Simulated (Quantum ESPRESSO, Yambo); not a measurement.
# Excitons of CuI (Marshite): kernels and approximations, part 2 of 4

Aim: the absorption spectrum of CuI (Marshite) with electron-hole interaction, and what each part of the kernel does.

Quantum ESPRESSO 7.5 and Yambo 5.3.0; PBE and many-body steps on it, plane waves. Known limits of the many-body steps: not at the basis limit; d shell near the gap, gap tends to lie low; no spin-orbit coupling; bindings not settled in the k mesh.

So far. Step 4 (Screening and self-energy, 4×4×4 mesh, 148 bands …): The gap on the mesh goes from 1.10 eV to 1.61 eV, a correction of +0.51 eV. Step 5 (Empty states on the mesh, 4×4×4 mesh, 35 bands): On this mesh the gap is 1.096 eV.

The database entry behind the starting cell differs from later determinations by our own check (about 0.15 % long (mineral sample)), so it need not match the best structure at ambient conditions.

In doubt: a PseudoDojo file used here is known to give poor structures and forces, which bears on pressures, cells, forces and phonons.

### 7. Excitons

Light makes an electron and a hole together. The Bethe-Salpeter equation adds their screened attraction and their exchange, in a window of bands around the gap.

This step: Bethe-Salpeter equation on PBE with a scissors shift, plane waves, norm-conserving pseudopotentials.

bse3.in reads:

```
optics
bss
bse
em1s
dipoles
rim_cut
RandQpts= 1000000
RandGvec= 1 RL
Chimod= "HARTREE"
BSKmod= "SEX"
BSEmod= "resonant"
BSSmod= "d"
BSENGexx= 20 Ry
BSENGBlk= 4 Ry
% BSEQptR
 1 | 1 |
%
% BSEBands
 20 | 23 |
%
% BEnRange
 0 | 4 | eV
%
% BDmRange
 0.1 | 0.1 | eV
%
BEnSteps= 81
% BLongDir
 1 | 0 | 0 |
%
% BndsRnXs
 14 | 35 |
%
NGsBlkXs= 4 Ry
% LongDrXs
 1 | 1 | 1 |
%
% KfnQP_E
 0.509 | 1.0 | 1.0 |
%
WRbsWF
FFTGvecs= 38 Ry
```

The run is started by

```sh
OMP_NUM_THREADS=1 mpirun -n 4 yambo -F bse3.in -J bse3 -C bse3 > bse3.log
```

The program printed:

```text
 Yambo, version 5.3.0

 [02] CORE Variables Setup
 =========================

  [... cell, symmetries and grids as in the set-up ...]

  [02.05] Energies & Occupations
  ==============================

  [X] === General ===
  [X] Electronic Temperature                        :  0.000000  0.000000 [eV K]
  [X] Bosonic    Temperature                        :  0.000000  0.000000 [eV K]
  [X] Finite Temperature mode                       : no
  [X] El. density                                   :  0.78968E+24 [cm-3]
  [X] Fermi Level                                   :  9.159117 [eV]

  [X] === Gaps and Widths ===
  [X] Conduction Band Min                           :  1.096437 [eV]
  [X] Valence Band Max                              :  0.000000 [eV]
  [X] Filled Bands                                  :  22
  [X] Empty Bands                                   :   23   35
  [X] Direct Gap                                    :  1.096437 [eV]
  [X] Direct Gap localized at k                     :  1
  [X] Indirect Gap                                  :  1.096437 [eV]
  [X] Indirect Gap between kpts                     :  1  1
  [X] Last valence band width                       :  1.487457 [eV]
  [X] 1st conduction band width                     :  3.372476 [eV]

 [03] Transferred momenta grid and indexing
 ==========================================

 [BZ sampling] Q-grid is User defined and/or read from the database

 IBZ Q-points                                      :   8
 BZ  Q-points                                      :   64

 K/Q-points units:
 rlu = crystal or reduced units; cc = cartesian coordinates; iku = interal k-units

 Q [1]          [rlu]:  0.000000  0.000000  0.000000
 Q [2]          [rlu]:  0.42768E-17  0.42768E-17  0.25000
 Q [3]          [rlu]: -0.85536E-17 -0.85536E-17 -0.50000
 Q [4]          [rlu]: -0.36222E-17  0.25000      0.25000
 Q [5]          [rlu]:  0.32032E-16  0.25000      0.50000
 Q [6]          [rlu]: -0.85536E-17  0.25000     -0.25000
 Q [7]          [rlu]:  0.72444E-17 -0.50000     -0.50000
 Q [8]          [rlu]:  0.250000 -0.500000 -0.250000

  [03.01] X + BSE indexes
  =======================

   [03.01.01] Sigma indexes
   ========================

 [04] Coloumb potential Random Integration (RIM)
 ===============================================

  [04.01] RIM initialization
  ==========================

  * Diagonal components only detected *

  8 x (sBL volume)        :  0.082461 [a.u.]
  sBZ random points       :  1000000
  Points outside the sBZ  :   7996195
  RL volume               :  0.659691 [a.u.]
  Integrated volume       :  0.660005 [a.u.]

  [04.02] RIM integrals
  =====================

  Gamma point sphere radius             :  0.078953 [a.u.]
  Points outside the sphere             :   799659
  [Int_sBZ(q=0) 1/q^2]*(Vol_sBZ)^(-1/3) =:  7.764404
                                 should be <:  7.795600

  Summary of Coulomb integrals for non-metallic bands |Q|[au] RIM/Bare

  Q [1] 0.100000E-4 0.995998 * Q [2] 0.237462 1.065485
  Q [4] 0.274197 1.063764 * Q [6] 0.387774 1.026090
  Q [5] 0.454705 1.019492 * Q [3] 0.474924 1.016875
  Q [7] 0.548395 1.013693 * Q [8] 0.613124 1.010607

 [05] External/Internal QP corrections
 =====================================

 [QP_apply] Action to be applied: USER defined scissor

  [05.01]  QP corrections report
  ==============================

  [K+QP] === General ===
  [K+QP] Electronic Temperature                     :  0.000000  0.000000 [eV K]
  [K+QP] Bosonic    Temperature                     :  0.000000  0.000000 [eV K]
  [K+QP] Finite Temperature mode                    : no
  [K+QP] El. density                                :  0.78968E+24 [cm-3]
  [K+QP] Fermi Level                                :  0.000000 [eV]

  [K+QP] === Gaps and Widths ===
  [K+QP] Conduction Band Min                        :  1.605437 [eV]
  [K+QP] Valence Band Max                           :  0.000000 [eV]
  [K+QP] Filled Bands                               :  22
[...]

 [11] Game Over & Game summary
```

Hardware: 4 MPI ranks of Arm Neoverse V1, shared host.

Numbers from this step:

```yaml
transitions_in_the_window: 192
direct_gap_of_the_transition_levels: 1.605 eV
lowest_state: 1.353 eV
first_strong_exciton_over_a_fiftieth_of_the_strongest_listed: 1.353 eV
binding_of_the_lowest_state_below_the_direct_gap: 0.2525 eV
coulomb_term_of_one_mesh_cell: 0.2821 eV
```

The binding is 0.90 times the screened Coulomb term of one mesh cell (0.28 eV), so it is not shown settled.

The lowest state lies at 1.353 eV, 0.253 eV under the direct gap.

Lines within 3 meV are set at the lowest of them, and the highest group, which the list may cut short, is left out. Lines of the exciton spectrum (strongest = 100):

```tsv
position (eV)	lines merged	strength, relative
1.353	3	87
2.724	3	100
2.863	3	0.0
2.868	2	0.0
2.888	5	0.0
2.906	3	0.4
3.117	3	7.2
```

Field along x; broadening 0.1 eV; transition window only. Limits: finite bands, cutoff and mesh; d shell near the gap, gap tends to lie low; no spin-orbit coupling; exciton not shown settled in the k mesh. Table of ε₂ by photon energy; read off at these points:

```tsv
photon energy (eV)	BSE	no electron-hole interaction
0.00	0.150	0.0951
0.10	0.171	0.105
0.20	0.197	0.118
0.30	0.229	0.132
0.45	0.298	0.161
0.55	0.364	0.187
0.65	0.459	0.221
0.75	0.601	0.265
0.85	0.828	0.328
0.95	1.23	0.418
1.10	2.74	0.658
1.20	5.94	0.969
1.30	15.3	1.59
1.35	19.7	2.15
1.40	16.3	3.06
1.50	6.43	7.44
1.60	2.99	15.6
1.75	1.45	5.15
1.85	1.10	2.38
1.95	0.959	1.39
2.05	0.940	0.967
2.15	1.03	0.767
2.25	1.28	0.681
2.40	2.23	0.681
2.50	4.00	0.762
2.60	9.13	0.932
2.70	21.5	1.26
2.80	14.6	1.91
2.90	6.05	3.44
3.05	3.31	12.5
3.15	2.90	16.1
3.25	1.67	9.42
3.35	1.18	8.97
3.45	1.05	4.44
3.55	1.16	2.27
3.70	2.01	1.29
3.80	2.30	1.13
3.90	2.28	1.27
4.00	3.58	1.71
```

### 8. Triplet (no exchange term)

bse4.in, as its differences from bse3.in of step 7:

```diff
@@ -12,3 +12,3 @@
 BSSmod= "d"
-BSENGexx= 20 Ry
+BSENGexx= 1 RL
 BSENGBlk= 4 Ry
```

The run is started by

```sh
OMP_NUM_THREADS=1 mpirun -n 4 yambo -F bse4.in -J bse4,bse3_W -C bse4 > bse4.log
```

The program printed:

```text
 Yambo, version 5.3.0

 [02] CORE Variables Setup
 =========================

  [... cell, symmetries and grids as in the set-up ...]

  [02.05] Energies & Occupations
  ==============================

  [X] === General ===
  [X] Electronic Temperature                        :  0.000000  0.000000 [eV K]
  [X] Bosonic    Temperature                        :  0.000000  0.000000 [eV K]
  [X] Finite Temperature mode                       : no
  [X] El. density                                   :  0.78968E+24 [cm-3]
  [X] Fermi Level                                   :  9.159117 [eV]

  [X] === Gaps and Widths ===
  [X] Conduction Band Min                           :  1.096437 [eV]
  [X] Valence Band Max                              :  0.000000 [eV]
  [X] Filled Bands                                  :  22
  [X] Empty Bands                                   :   23   35
  [X] Direct Gap                                    :  1.096437 [eV]
  [X] Direct Gap localized at k                     :  1
  [X] Indirect Gap                                  :  1.096437 [eV]
  [X] Indirect Gap between kpts                     :  1  1
  [X] Last valence band width                       :  1.487457 [eV]
  [X] 1st conduction band width                     :  3.372476 [eV]

 [03] Transferred momenta grid and indexing
 ==========================================

 IBZ Q-points                                      :   8
 BZ  Q-points                                      :   64

 K/Q-points units:
 rlu = crystal or reduced units; cc = cartesian coordinates; iku = interal k-units

 Q [1]          [rlu]:  0.000000  0.000000  0.000000
 Q [2]          [rlu]:  0.42768E-17  0.42768E-17  0.25000
 Q [3]          [rlu]: -0.85536E-17 -0.85536E-17 -0.50000
[...]

 [11] Game Over & Game summary
[key lines of the parts left out:]
```

The lowest triplet lies at 1.340 eV; without spin-orbit coupling triplets are dark, so no spectrum is read.

### 9. Empty states on the mesh, 6×6×6 mesh, 35 bands

This step: Quantum ESPRESSO 7.5; DFT, PBE, plane waves, norm-conserving pseudopotentials.

pw.in reads:

```
&control
  calculation = 'nscf'
  prefix = 'x'
  outdir = 'o'
  pseudo_dir = 'pseudo'
/
&system
  ibrav = 0
  nat = 2
  ntyp = 2
  ecutwfc = 84.0
  nbnd = 35
  force_symmorphic = .true.
/
&electrons
  conv_thr = 1e-9
  electron_maxstep = 80
  diago_full_acc = .true.
  diago_thr_init = 5e-6
/
ATOMIC_SPECIES
  Cu 63.546 Cu.upf
  I 126.9 I.upf
CELL_PARAMETERS angstrom
  0.0000000000 3.0315000000 3.0315000000
  3.0315000000 -0.0000000000 3.0315000000
  3.0315000000 3.0315000000 0.0000000000
ATOMIC_POSITIONS crystal
  Cu 0.2500000000 0.2500000000 0.2500000000
  I 0.0000000000 0.0000000000 0.0000000000
K_POINTS automatic
  6 6 6 0 0 0
```

The run is started by

```sh
OMP_NUM_THREADS=1 mpirun -n 4 pw.x -nk 4 -in pw.in > pw.out
```

The program printed:

```text
[banner, memory and clock lines left out]
Program PWSCF v.7.5 starts

     Atomic positions and unit cell read from directory:
     o/x.save/

     Message from routine setup:
     using ibrav=0 with symmetry is DISCOURAGED, use correct ibrav instead

     G-vector sticks info

     bravais-lattice index     =            0
     lattice parameter (alat)  =       8.1016  a.u.
     unit-cell volume          =     376.0099 (a.u.)^3
     number of atoms/cell      =            2
     number of atomic types    =            2
     number of electrons       =        44.00
[...]
-167.0560-113.9828-113.9828-113.9828-102.3482 -59.7748 -59.7748 -59.7748
[...]
24.7802  27.3704  27.3704

          k = 0.2357 0.2357-0.2357 (  4879 PWs)   bands (ev):

  -167.0560-113.9828-113.9828-113.9828-102.3482 -59.7748 -59.7748 -59.7748
[...]
5.5190   7.3210   7.3210   7.6146   8.6206   8.6206  11.3723  14.6367
    14.6367  15.5573  17.7768  18.4528  18.4528  22.3739  23.8086  23.8086
    24.8090  25.0178  25.0178

          k =-0.3536-0.3536 0.3536 (  4910 PWs)   bands (ev):

     [... further k-points ...]

     highest occupied, lowest unoccupied level (ev):     9.1591   10.2556

     XML data file, pseudopotentials, collected wavefunctions
```

Elapsed: 4.7 s, on 4 MPI ranks; peak memory 0.27 GiB; 18 s of CPU time.

Numbers from this step:

- gap: 1.096 eV
- k of the valence top: 0, 0, 0
- k of the conduction bottom: 0, 0, 0
- least direct gap: 1.096 eV
- k points computed: 16
- lowest point of the top converged band, above the valence top: 15.69 eV

On this mesh the gap is 1.096 eV.

### 10. Conversion and set-up

This step: Yambo 5.3.0; conversion and set-up on PBE, plane waves, norm-conserving pseudopotentials.

The run is started by

```sh
(cd o/x.save; p2y > p2y.log; mv SAVE ../..); yambo > setup.log
```

The program printed:

```text
 Yambo, version 5.3.0

 [02] CORE Variables Setup
 =========================

  [02.01] Unit cells
  ==================

  Cell kind             :  FCC
  Atoms in the cell     :  Cu  I
  number of Cu atoms    :  1
  number of I  atoms    :  1

  List of atomic masses
  Mass of Cu    :  63.54600
  Mass of I     :  126.9000

  List of atomic coordinates    : [cc]
  Cu1       :  2.864352  2.864352  2.864352  order 1
  I1       :  0.000000  0.000000  0.000000  order 2

  Alat factors          :  5.728705  5.728705  5.728705 [a.u.]
  Direct lattice volume :  376.0099 [a.u.]
[...]
Q [ 1]         [rlu]:  0.000000  0.000000  0.000000
 Q [ 2]         [rlu]:  0.54360E-17  0.54360E-17  0.16667
 Q [ 3]         [rlu]:  0.10872E-16  0.10872E-16  0.33333
[...]
Q [ 8]         [rlu]: -0.85536E-17  0.16667     -0.33333
 Q [ 9]         [rlu]: -0.10872E-16  0.16667     -0.16667
 Q [10]         [rlu]: -0.48296E-17  0.33333      0.33333
     [... 4 further rows ...]
 Q [15]         [rlu]:  0.166667  0.333333 -0.333333
 Q [16]         [rlu]:  0.166667 -0.500000 -0.333333

  [03.01] X indexes
  =================

   [03.01.01] Sigma indexes
   ========================

 [06] Game Over & Game summary
```

(Part 2 of 4 ends here.)

[Paths, hosts, dates, memory and timing lines, banners, echoed tables and standing remarks are left out of the program output.]

[Logs are printed without paths, hosts, clocks, repeated set-up lines and the standing remarks that a program may print on its own settings, such as how far it seeks lower states.]

[Runs of the session that timed out or met a known fault of the program may be left out.]

[Hosts, paths, dates, database ids (printed as entryN), source tags and the programs' standing remarks are cut or masked in the printed files.]
